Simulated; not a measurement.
# V_F (0) in a 64-atom cell of KAsF6 (R-3), part 2 of 2

One charge state (0) of a vacancy in KAsF6 (R-3), run in a cell of 64 host atoms with 1 F taken out.

Plane-wave PAW DFT, PBEsol; relaxation and single points of a defect supercell.

So far: Set-up; Relaxing the atoms, PBEsol.

## Step 3: Levels and charges at this geometry

Level of this step: plane-wave PAW DFT, PBEsol; single point of a neutral defect supercell on the structure relaxed with PBEsol.

Defect states can disperse in a cell of this size, so the energy is taken again at a 2×2×2 shifted mesh, on the relaxed structure. This run also reports how far each state near the gap is spread, and the spin density at the nuclei.

The sampling is now a 2×2×2 shifted mesh.

Input file q0_M1.point/input.yaml:

```yaml
crystal:
  checkpoint: "../q0_M1.relax.run"
  host: checkpoint
basis:
  ecutwfc: 420
  xc_grid: 2
hamiltonian:
  xc: pbesol
kpoints:
  mp_grid: { grid: [2, 2, 2], shift: [0.5, 0.5, 0.5] }
magnetization:
  spin_polarized: true
  initial_magnetization: 1
  spin_locking: { lock_magnetization: hard }
scf:
  occupations: { method: fermi_dirac, width: 0.01 }
  max_iter: 60
output:
  forces: true
  eigenvalues: true
  charged_corrections:
    epsilon: [1.98, 1.98, 2.03]
    static_epsilon: [8.0, 8.0, 5.61]
    defect_position: [0.388024, 0.361206, 0.537793]
  eigenstates: { localisation: true }
  populations: true
  efg: {}
checkpoint:
  read: "../q0_M1.relax.run"
  write: "../q0_M1.point.run"
  compress: false
  write_wavefunctions: false
  write_every: 100000
```

Run with:

```console
dft run input.yaml --threads 4 --pin off --max-ram 7536MiB --backend cpu --events-out ev --progress --plain --runs-dir out
```

Numbers of over 12 decimals in the logs are rounded to 6 here.

The log of the run:

```text
[...]
crystal.checkpoint: the structure is that of <dir>, a `relax` run, at its step 8: its result, under pbesol at a charge of 0 e; 63 atoms read, 0 with a starting moment; crystal.structure_sha256 for this input is
[...]
Crystal: 63 atoms, lattice volume = 929.417 Å³
Basis set: ecut = 420 eV, 18215 PW (Γ), exchange–correlation on 144×144×144 points (8 copies of the dense FFT grid, shifted against one another)
Bands: 324, of which v1, the nominal top of the filled ones, is band 261 counted from 1 (260 counted from 0)
Symmetry: 1 space group operations
[...]
k-points: 4 of 8 (time reversal used)
[...]
Stability of the state it starts from, as read at its close in the collinear treatment: not read negative (Ritz values of 1 − χ₀K, real part plus size of imaginary part, from 1.0 to 1.2, by its mixing steps under no symmetry); [...]
Starting moments: Σ|m| = 1 μB on 63 of 63 sites; this step starts from the density that it was given
[...]
iter 1 solved again at ethr=4.27e-8 eV; its pass at ethr=3.10e-3 eV (dr2=2.23e-4 eV) is discarded
[...]
SCF iter   4: F=-88275.227967 eV  HF=-88275.227967 eV  |F-HF|=1.02e-8  |Δ(HF+E_count)|=   2.19e-8  Δρ=6.84e-7 (↑6.27e-7 ↓6.84e-7)  dr2=2.50e-8  dr2_m=3.50e-10  M=1.000 μB ∫|m|=1.082 μB  ethr=1.92e-11  ⟨swp⟩=8.5  Hψ=10215  notcnv=0
SCF 1 converged in 4 iterations: F = -88275.227967 eV  dr2 = 2.50e-8
[...]
SCF converged after 4 iterations
Magnetization: 1.0000 μB (261.0000 up, 260.0000 down)
Absolute magnetization: 1.0617 μB (∫|ρ↑−ρ↓|, with the PAW one-centre terms)
[...]
Per-site moments (μB) at R_I (Å): [(8.678294034442162e-5, 1.163080), (4.24307231334205e-6, 0.721606), (0.000197303, 0.722665), [... 60 left out ...]
Free energy (F): -88275.227967 eV
[...]
Internal energy: -88275.227967 eV  (E = F + TS)
E sigma→0 (E₀):  -88275.227967 eV
Fermi energy:    3.638973 (↑ 4.607817, ↓ 2.321265) eV
[...]
--- Forces (eV/Å), atoms counted from 1 ---
  atom   1  K     -0.00204531     0.00094717    -0.00027646
  atom   2  As    -0.00319181     0.00454273    -0.00280694
  [... 1 atom left out ...]
  atom   4  F      0.00242889     0.00073034    -0.00002234
  [... 4 atoms left out ...]
  atom   9  K     -0.00299528     0.00067329     0.00010717
  [... 1 atom left out ...]
  atom  11  F      0.00185735     0.00026639     0.00119277
  [... 3 atoms left out ...]
  atom  15  F     -0.00061498    -0.00225216     0.00171596
  [... 6 atoms left out ...]
  atom  22  F      0.00201332     0.00017063     0.00095822
  [... 8 atoms left out ...]
  atom  31  F      0.00234228     0.00289249    -0.00012809
  [... 4 atoms left out ...]
  atom  36  F     -0.00101772    -0.00052878     0.00047963
  [... 5 atoms left out ...]
  atom  42  F     -0.00343625    -0.00046833    -0.00152902
  [... 14 atoms left out ...]
  atom  57  As     0.00097051     0.00219599     0.00465351
  [... 6 atoms left out ...]
  max |Σ_I F_I| component: 1.42e-5 eV/Å
--- PAW observables at the nuclei: V_zz in 10²¹ V/m², potentials from the cell's mean, atoms counted from 1 ---
  atom   1  K  V_zz =    +0.674185   η = 0.3802   by run symmetry: allowed
            electrostatic potential = -2063.605636 V   contact ρ = 34664.358779 e/Å³   contact ρ_s (e/Å³): all electrons +0.012845, valence +0.012770
  [... 4 lines on atoms farther from the defect left out ...]
  atom   4  F  V_zz =   +19.542847   η = 0.0895   by run symmetry: allowed
[...]
atom   9  K  V_zz =    +0.423620   η = 0.4757   by run symmetry: allowed
[...]
atom  11  F  V_zz =   +19.333569   η = 0.0631   by run symmetry: allowed
[...]
atom  15  F  V_zz =   +19.173011   η = 0.0649   by run symmetry: allowed
[...]
atom  22  F  V_zz =   +16.101584   η = 0.1932   by run symmetry: allowed
[...]
atom  31  F  V_zz =   +16.056186   η = 0.1439   by run symmetry: allowed
[...]
atom  36  F  V_zz =   +16.073080   η = 0.1724   by run symmetry: allowed
[...]
atom  42  F  V_zz =   +16.093477   η = 0.1648   by run symmetry: allowed
[...]
atom  57  As V_zz =    -5.835024   η = 0.1367   by run symmetry: allowed
[...]
--- Band table (eV; the first three rows and the last of 8) ---
[...]
[... further k-points left out ...]
--- Löwdin populations: 63 sites ---
  site symbol       q [e]    m [muB]
     0      K      8.1789     0.0063
     1     As     12.7718     0.0001
  [... 1 atom left out ...]
     3      F      7.4549     0.0001
  [... 4 atoms left out ...]
     8      K      8.1710     0.0020
  [... 1 atom left out ...]
    10      F      7.4620     0.0004
  [... 3 atoms left out ...]
    14      F      7.4628     0.0004
  [... 6 atoms left out ...]
    21      F      7.4682     0.1230
  [... 8 atoms left out ...]
    30      F      7.4723     0.1219
  [... 4 atoms left out ...]
    35      F      7.4692     0.1230
  [... 5 atoms left out ...]
    41      F      7.4702     0.1245
  [... 14 atoms left out ...]
    56     As     13.2170     0.4541
  [... 6 atoms left out ...]
  spilling = 0.004891 (of n_electrons = 521.000000)
```

Wall time 2.7 min (4 threads of Arm Neoverse V2, shared host); peak memory 5.6 GiB.

The column dr2 measures how far the density is from self-consistency, as an energy; F and HF (Harris–Foulkes) agree once it is small.

Under PBEsol at a 2×2×2 shifted mesh the largest force component on this structure is 0.01 eV/Å.

States next to the filling edge at the first k-point, on the run's own zero (eigenstates.tsv). The participation number counts the atoms that a state is spread over, of 63; bands count from 0.

```tsv
spin	band	energy (eV)	occupation	participation	largest share on	share
down	254	0.198	1.00	28.7	F45	0.06
down	255	0.241	1.00	29.2	F42	0.07
down	256	0.258	1.00	30.6	F62	0.05
down	257	0.276	1.00	23.8	F19	0.08
down	258	0.363	1.00	39.1	F26	0.04
down	259	0.531	1.00	5.4	F22	0.23
down	260	4.115	0.00	4.6	As57	0.37
down	261	6.153	0.00	44.0	As2	0.05
down	262	6.382	0.00	22.8	As49	0.12
down	263	6.409	0.00	27.8	As25	0.08
down	264	6.475	0.00	15.4	As2	0.18
up	255	0.222	1.00	25.3	F46	0.08
up	256	0.256	1.00	29.9	F26	0.05
up	257	0.272	1.00	24.9	F45	0.07
up	258	0.342	1.00	27.3	F22	0.08
up	259	0.430	1.00	10.4	F22	0.17
up	260	3.167	1.00	4.5	As57	0.37
up	261	6.150	0.00	44.1	As2	0.05
up	262	6.380	0.00	22.8	As49	0.12
up	263	6.408	0.00	27.7	As25	0.08
up	264	6.474	0.00	15.4	As2	0.18
up	265	6.539	0.00	24.4	As10	0.09
```

Under PBEsol at the first k-point of a 2×2×2 shifted mesh, the highest filled state is spin up, spread over 4 of 63 atoms, and the lowest empty one, 0.95 eV above it, is spin down, spread over 5 of 63 atoms.

Löwdin populations of the atoms near the centre, and their excess over far atoms of the same element, which can also hold differences between inequivalent host sites (the log counts sites from 0):

```tsv
atom	distance from the centre (Å)	electrons	excess
As57	1.80	13.217	0.445
F36	2.38	7.469	0.015
F22	2.42	7.468	0.014
F42	2.67	7.470	0.016
F15	2.69	7.463	0.008
F31	2.71	7.472	0.018
F11	2.75	7.462	0.007
K1	3.03	8.179	0.003
```

The largest moments in the atoms' spheres: F42 0.12, F36 0.12, As57 0.12, F22 0.12, F31 0.12, F51 0.01 μB.

Isotropic hyperfine couplings from the contact spin densities (Fermi contact term with core polarisation, no dipolar part), the largest:

```tsv
atom	isotope	distance from the centre (Å)	contact spin density (e/Å³)	A (MHz)
As57	75As	1.80	42.5	4838.1
F22	19F	2.42	0.607	378.8
F36	19F	2.38	0.606	377.6
F31	19F	2.71	0.595	371.2
F42	19F	2.67	0.591	368.4
F51	19F	3.54	0.0724	45.1
F11	19F	2.75	0.0119	7.4
F60	19F	5.59	0.0101	6.3
F15	19F	2.69	0.00811	5.1
F44	19F	3.24	0.00624	3.9
```

From the caveats of place-levels on the PBEsol run of this state at a 2×2×2 shifted mesh, each cut to its opening words:

- charge 0 (1 μB): flagged: stability check not made

## Step 4: Summary of results

```
charge                                                                 : 0
total moment                                                           : 1.00 μB, locked in the input
energy gained in the first finished relaxation of this state as set up : 1.42 eV, from the randomly displaced start
largest displacement from the ideal sites                              : 0.24 Å
atoms nearest to the centre                                            : As 1.80, F 2.38, F 2.42, F 2.67, F 2.69, F 2.71, F 2.75 Å
highest filled state at the first k-point                              : spin up, spread over 4 of 63 atoms
lowest empty state at the first k-point                                : 0.95 eV above it, spin down, spread over 5 of 63 atoms
largest moment in an atom's sphere                                     : 0.12 μB on F42; 4 others come within a tenth of that
largest contact hyperfine coupling                                     : 4838 MHz (75As, As57)
```

In words: At charge 0 the cell relaxes by 1.42 eV from its start (a figure that depends in part on that start) in its first finished relaxation; after the last one (PBEsol) atoms stand up to 0.24 Å from the ideal sites; at the first k-point the highest filled state is spread over 4 of 63 atoms and the lowest empty one lies 0.95 eV above it. place-levels (PBEsol) holds charge 0 at 1 μB, and puts (+1/0) at 2.99 eV and (0/−1) at 3.60 eV above the valence top, with a gap of 5.31 eV. The energy fell by 1.417 eV from the randomly displaced start; against the sites as typed, F15 ends farthest off, by 0.24 Å, once the mean shift is taken out. Limits: PBEsol makes the gap too small and tends to spread out bound carriers.

[Logs are printed without paths, hosts, clocks, repeated set-up lines and the standing remarks that a program may print on its own settings, such as how far it seeks lower states.]

[Hosts, paths, dates, database ids (printed as entryN), source tags and the programs' standing remarks are cut or masked in the printed files.]

[A defect's name tells the site on which it was built; relaxed atoms can leave that site.]

[For some hosts the program warned that the k-mesh of the response run may be too coarse for force constants and the static dielectric constant; such warnings are not shown here.]
